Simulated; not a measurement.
# GaN (P6_3mc): H_i (bond centre, by N), q = +1, part 2 of 2

One charge state (+1) of a hydrogen interstitial in GaN (P6_3mc), run in a cell of 72 host atoms with 1 H put in.

Plane-wave PAW DFT, r2SCAN; relaxation and single points of a defect supercell at fixed charge in a uniform background.

So far: The starting structure; Relaxation, r2SCAN.

## 3. Levels and charges at this geometry

Level of this step: plane-wave PAW DFT, r2SCAN; single point of a charged defect supercell on the structure relaxed with r2SCAN; PAW set soft_1.

Defect states can disperse in a cell of this size, so the energy is taken again at a 2×2×2 shifted mesh, on the relaxed structure. This run also reports how far each state near the gap is spread.

The sampling is now a 2×2×2 shifted mesh.

The input, qp1.point/input.yaml:

```yaml
crystal:
  checkpoint: "../qp1.relax.run"
  host: checkpoint
total_charge: 1
basis:
  ecutwfc: 500
  xc_grid: 2
hamiltonian:
  xc: r2scan
  pseudopotentials: { kind: paw, paw: { folder: soft_1 } }
kpoints:
  mp_grid: { grid: [2, 2, 2], shift: [0.5, 0.5, 0.5] }
scf:
  occupations: { method: fermi_dirac, width: 0.01 }
  max_iter: 100
output:
  forces: true
  eigenvalues: true
  charged_corrections:
    epsilon: [5.83, 5.83, 6.02]
    static_epsilon: [10.1, 10.1, 11.19]
    defect_position: [0.5, 0.333333, 0.46875]
  eigenstates: { localisation: true }
  populations: true
  band_densities: [{ bands: [v1, v1] }, { bands: [c1, c1] }]
  write_density: true
  write_potential: true
  volumetric_format: npy
checkpoint:
  read: "../qp1.relax.run"
  write: "../qp1.point.run"
  compress: false
  write_wavefunctions: false
  write_every: 100000
```

Run with:

```
$ dft run input.yaml --threads 4 --pin off --max-ram 15073MiB --backend cpu --events-out ev --progress --plain --runs-dir out
```

Numbers of over 12 decimals in the logs are rounded to 6 here.

Log:

```text
[...]
crystal.checkpoint: the structure is that of <dir>, a `relax` run, at its step 21: its result, under r2scan at a charge of 1 e; 73 atoms read, 0 with a starting moment; crystal.structure_sha256 for this input is
[...]
Crystal: 73 atoms, lattice volume = 818.845 Å³
Basis set: ecut = 500 eV, 20899 PW (Γ), exchange–correlation on 144×144×160 points (8 copies of the dense FFT grid, shifted against one another)
Bands: 397, of which v1, the nominal top of the filled ones, is band 324 counted from 1 (323 counted from 0)
Symmetry: 1 space group operations
[...]
k-points: 4 of 8 (time reversal used)
[...]
SCF iter   7: F=-150375.582631 eV  HF=-150375.582631 eV  |F-HF|=3.54e-8  |Δ(HF+E_count)|=   5.17e-8  Δρ=2.96e-6  dr2=6.12e-8  dr2_τ=9.09e-9  ethr=1.54e-11  ⟨swp⟩=7.8  Hψ=11367  notcnv=0
SCF 1 converged in 7 iterations: F = -150375.582631 eV  dr2 = 6.12e-8
[...]
SCF converged after 7 iterations
Free energy (F): -150375.582631 eV
[...]
Internal energy: -150375.582631 eV  (E = F + TS)
E sigma→0 (E₀):  -150375.582631 eV
Fermi energy:    11.026023 eV
[...]
--- Forces (eV/Å), atoms counted from 1 ---
  atom   1  Ga    -0.01251203    -0.00067745     0.00050649
  atom   2  Ga     0.01074008    -0.00765225     0.00816799
  atom   3  N      0.00338439     0.00928277     0.00263238
  [... 22 atoms left out ...]
  atom  26  Ga     0.01521365     0.00312787     0.01308745
  atom  27  N      0.00342856     0.00072854     0.00055823
  atom  28  N     -0.01050397     0.01233478    -0.00253491
  [... 3 atoms left out ...]
  atom  32  N     -0.00920910     0.01216155    -0.00481559
  atom  33  Ga    -0.00343566     0.00220970     0.00243034
  atom  34  Ga    -0.00810051     0.00149123     0.00378131
  atom  35  N      0.08343923    -0.05177912    -0.03438767
  [... 22 atoms left out ...]
  atom  58  Ga     0.00145579    -0.01311762     0.01148986
  [... 14 atoms left out ...]
  atom  73  H     -0.02475711     0.02163056    -0.01156176
  max |Σ_I F_I| component: 4.72e-3 eV/Å
[...]
F Makov-Payne    = n/a  (the rows are of the electrons' constant alone; dft place-levels tells what screens the charge)
[...]
--- Band table (eV) ---
[...]
[... further k-points left out ...]
--- Löwdin populations: 73 sites ---
  site symbol       q [e]
     0     Ga     12.1342
     1     Ga     12.1359
     2      N      5.8126
  [... 22 atoms left out ...]
    25     Ga     12.1329
    26      N      5.8167
    27      N      5.8145
  [... 3 atoms left out ...]
    31      N      5.8134
    32     Ga     12.1336
    33     Ga     12.0978
    34      N      5.7969
  [... 22 atoms left out ...]
    57     Ga     12.1332
  [... 14 atoms left out ...]
    72      H      0.6936
  spilling = 0.001729 (of n_electrons = 648.000000)
--- Band densities, each state counted as filled ---
  window                                       electrons  max residual (eV)  cut levels
  bands: [v1, v1]                               2.000000             1.6e-9           0
  bands: [c1, c1]                               2.000000             1.5e-4           0
```

Wall time 3.2 min (4 threads of Arm Neoverse V2, shared host); peak memory 7.2 GiB.

Reading the cycles: dr2 is the Hartree energy of the density residual (eV), the measure of convergence; HF is the Harris–Foulkes estimate of the energy, which meets the free energy F at convergence.

Under r2SCAN at a 2×2×2 shifted mesh the largest force component on this structure is 0.08 eV/Å.

States next to the filling edge at the first k-point, on the run's own zero (eigenstates.tsv). The participation number counts the atoms that a state is spread over, of 73; bands count from 0.

```csv
spin,band,energy (eV),occupation,participation,largest share on,share
both,318,8.835,2.00,37.0,N71,0.05
both,319,8.860,2.00,40.2,N31,0.05
both,320,8.895,2.00,46.1,N15,0.04
both,321,8.926,2.00,41.3,N31,0.04
both,322,9.140,2.00,45.8,N55,0.03
both,323,9.182,2.00,42.8,N23,0.04
both,324,13.281,0.00,64.3,Ga34,0.04
both,325,13.966,0.00,28.6,Ga34,0.13
both,326,14.102,0.00,61.2,N59,0.03
both,327,14.244,0.00,58.3,Ga34,0.03
both,328,14.418,0.00,68.9,Ga26,0.02
```

Under r2SCAN at the first k-point of a 2×2×2 shifted mesh, the highest filled state is spread over 43 of 73 atoms, and the lowest empty one, 4.10 eV above it, is spread over 64 of 73 atoms.

Valence electrons by atom (Löwdin), nearest atoms first, with the excess over far atoms of the same element, which can also hold differences between inequivalent host sites (the log counts sites from 0):

```csv
atom,distance from the centre (Å),electrons,excess
N35,0.93,5.797,-0.016
Ga26,1.13,12.133,-0.005
H73,1.21,0.694,-
N27,2.43,5.817,0.004
N3,2.49,5.813,0.000
N32,2.50,5.813,0.001
Ga34,2.52,12.098,-0.040
Ga33,2.59,12.134,-0.005
```

Smooth density of the highest filled band in the ab plane at fractional z = 0.469, through the centre, with atoms of Ga and N within 0.45 Å of it.

Ten steps, logarithmic in the rise over the least value, from '0' (0.00 × 1e-2 Å⁻³) to '9' (1.60 × 1e-2 Å⁻³), each cell a mean:
```
002343211002333200002343210
212431234312430012212431233
435634566535632355435634566
534347898634335687533357887
521478998531367898522478897
313689997423688786313688886
124799874214688754124688864
024677642014566532024566541
003444310002333310012333210
212431233202421111101331233
425633566424520134312433566
533336887533201466411246887
420257886421013676311467897
301478875321256554103589885
103689864212467632014689863
003577532002455310014677531
002343211000222000013443211
212431233210101233322431233
435634565424423566535634566
534357887534346888634357887
522478887421467898522578898
313688886313688886313688996
114689864114688753124689864
013566531014666531014577541
```
Columns run along a (9.5 Å), rows up along b (9.5 Å). Atoms in or near the plane, at fractional coordinates: Ga at (0.11, 0.22), N at (0.22, 0.11), Ga at (0.11, 0.55), N at (0.22, 0.44), Ga at (0.11, 0.89), N at (0.22, 0.78), Ga at (0.43, 0.21), N at (0.55, 0.11), Ga at (0.44, 0.56), N at (0.56, 0.44), Ga at (0.44, 0.89), N at (0.56, 0.78), Ga at (0.78, 0.22), N at (0.89, 0.11) and more.

Smooth density of the lowest empty band in the ab plane at fractional z = 0.469, through the centre, with atoms of Ga and N within 0.45 Å of it.

Values in units of 1e-2 Å⁻³, 13 rows by 16 columns, each cell a mean:
```
0.1 0.2 0.2 0.2 0.2 0.2 0.3 0.3 0.4 0.4 0.3 0.2 0.2 0.2 0.2 0.1
0.1 0.1 0.1 0.2 0.3 0.1 0.2 0.0 0.3 0.3 0.2 0.2 0.0 0.1 0.2 0.2
0.1 0.2 0.3 1.8 1.4 0.1 0.3 0.2 1.5 2.2 0.3 0.2 0.1 0.7 2.0 0.6
0.2 0.1 0.5 1.2 0.2 0.1 0.1 0.4 2.2 0.9 0.2 0.2 0.1 0.9 0.9 0.1
0.2 0.2 0.2 0.2 0.2 0.1 0.2 0.3 0.5 0.6 0.4 0.2 0.2 0.2 0.2 0.2
0.2 0.2 0.2 0.2 0.1 0.1 0.4 0.3 1.2 0.4 0.1 0.2 0.2 0.2 0.1 0.1
0.3 0.4 0.2 1.3 2.1 0.3 1.0 1.0 0.5 1.6 0.5 0.2 0.3 0.4 1.8 0.8
0.3 0.3 0.5 2.3 1.0 0.3 0.7 0.2 2.0 2.1 0.3 0.3 0.1 1.5 1.7 0.3
0.3 0.2 0.2 0.2 0.2 0.3 0.2 0.1 0.4 0.3 0.5 0.3 0.1 0.2 0.1 0.2
0.2 0.2 0.2 0.2 0.1 0.2 0.3 0.2 0.3 0.2 0.2 0.2 0.1 0.2 0.1 0.1
0.1 0.1 0.1 0.5 0.7 0.1 0.2 0.2 0.4 1.0 0.3 0.2 0.1 0.2 0.7 0.5
0.1 0.1 0.4 2.1 1.1 0.1 0.2 0.2 2.1 1.8 0.2 0.2 0.1 1.1 1.9 0.4
0.2 0.1 0.3 0.5 0.1 0.2 0.1 0.2 0.7 0.2 0.2 0.2 0.1 0.5 0.3 0.1
```
Columns run along a (9.5 Å), rows up along b (9.5 Å). Atoms in or near the plane, at fractional coordinates: Ga at (0.11, 0.22), N at (0.22, 0.11), Ga at (0.11, 0.55), N at (0.22, 0.44), Ga at (0.11, 0.89), N at (0.22, 0.78), Ga at (0.43, 0.21), N at (0.55, 0.11), Ga at (0.44, 0.56), N at (0.56, 0.44), Ga at (0.44, 0.89), N at (0.56, 0.78), Ga at (0.78, 0.22), N at (0.89, 0.11) and more.

Electrostatic potential energy in the ab plane at fractional z = 0.469, through the centre, with atoms of Ga and N within 0.45 Å of it. With pseudopotentials it is smooth inside the atoms' cores, unlike the true potential.

Ten even steps from '0' (-29 eV) to '9' (34 eV), each cell a mean:
```
665454566655454566655554566
646885566646885566546985566
569974566569974566569974566
468754335468755435468744334
444441014444442014444441014
555530035555530025555530035
666632366666632356666642456
666555566666545566666544566
655554566654554566665554456
546985566547974566655885566
569974566469964566547974566
468755434468645545546644335
444442014444453014544541014
555530025555640015556530035
666642356666642245666632466
666555566666655556666555566
655454566665444566655554566
546874566645654566546885566
569974566569964566569974566
468744335479744335468744335
444441014455441014444441014
555520035555530035555530035
666532456666632466666632466
666555566666555566666555566
```
Columns run along a (9.5 Å; values clipped at the 3rd and 97th percentile), rows up along b (9.5 Å). Atoms in or near the plane, at fractional coordinates: Ga at (0.11, 0.22), N at (0.22, 0.11), Ga at (0.11, 0.55), N at (0.22, 0.44), Ga at (0.11, 0.89), N at (0.22, 0.78), Ga at (0.43, 0.21), N at (0.55, 0.11), Ga at (0.44, 0.56), N at (0.56, 0.44), Ga at (0.44, 0.89), N at (0.56, 0.78), Ga at (0.78, 0.22), N at (0.89, 0.11) and more.

From the caveats of place-levels on the r2SCAN run of this state at a 2×2×2 shifted mesh, each cut to its opening words:

- charge +1: it parts from the run at its places by a charge that spreads by about 2.9 Å along one vector (1.4 Å or more is wide), by its potential at epsilon [5.83, 5.83, [...]

## 4. Summary of results

- charge: +1
- total moment: none, the run has no spin polarisation
- energy gained in the first finished relaxation of this state as set up: 9.63 eV, from the start as set up
- largest displacement from the places given at the start: 1.21 Å
- neighbours of H73: N 1.03, Ga 2.04, Ga 2.05, Ga 2.09, N 2.31, N 2.31 Å
- highest filled state at the first k-point: spread over 43 of 73 atoms
- lowest empty state at the first k-point: 4.10 eV above it, spread over 64 of 73 atoms

**Reading.** At charge +1 the cell relaxes by 9.63 eV from its start (a figure that depends in part on that start) in its first finished relaxation; after the last one (r2SCAN) atoms stand up to 1.21 Å from the places given at the start; at the first k-point the highest filled state is spread over 43 of 73 atoms and the lowest empty one lies 4.10 eV above it. place-levels (r2SCAN) holds charge +1 at 0 μB, and puts (+1/0) at 3.03 eV (no change of the lowest state) above the valence top, with a gap of 2.35 eV. The energy fell by 9.632 eV from the randomly displaced start; against the sites as typed, H73 ends farthest off, by 1.21 Å, once the mean shift is taken out. H73 ends 1.21 Å from where it was put, so the defect's name tells the start alone. Against a neutral run at the same places, place-levels reads the difference in charge as wide (2.91 Å where it is widest against the cell, wide from 1.43 Å); the carrier so read can be that of either run. Keep in mind: r2SCAN makes the gap too small and tends to spread out bound carriers.

[Logs are printed without paths, hosts, clocks, repeated set-up lines and the standing remarks that a program may print on its own settings, such as how far it seeks lower states.]

[Hosts, paths, dates, database ids (printed as entryN), source tags and the programs' standing remarks are cut or masked in the printed files.]

[A defect's name tells the site on which it was built; relaxed atoms can leave that site.]

[For some hosts the program warned that the k-mesh of the response run may be too coarse for force constants and the static dielectric constant; such warnings are not shown here.]
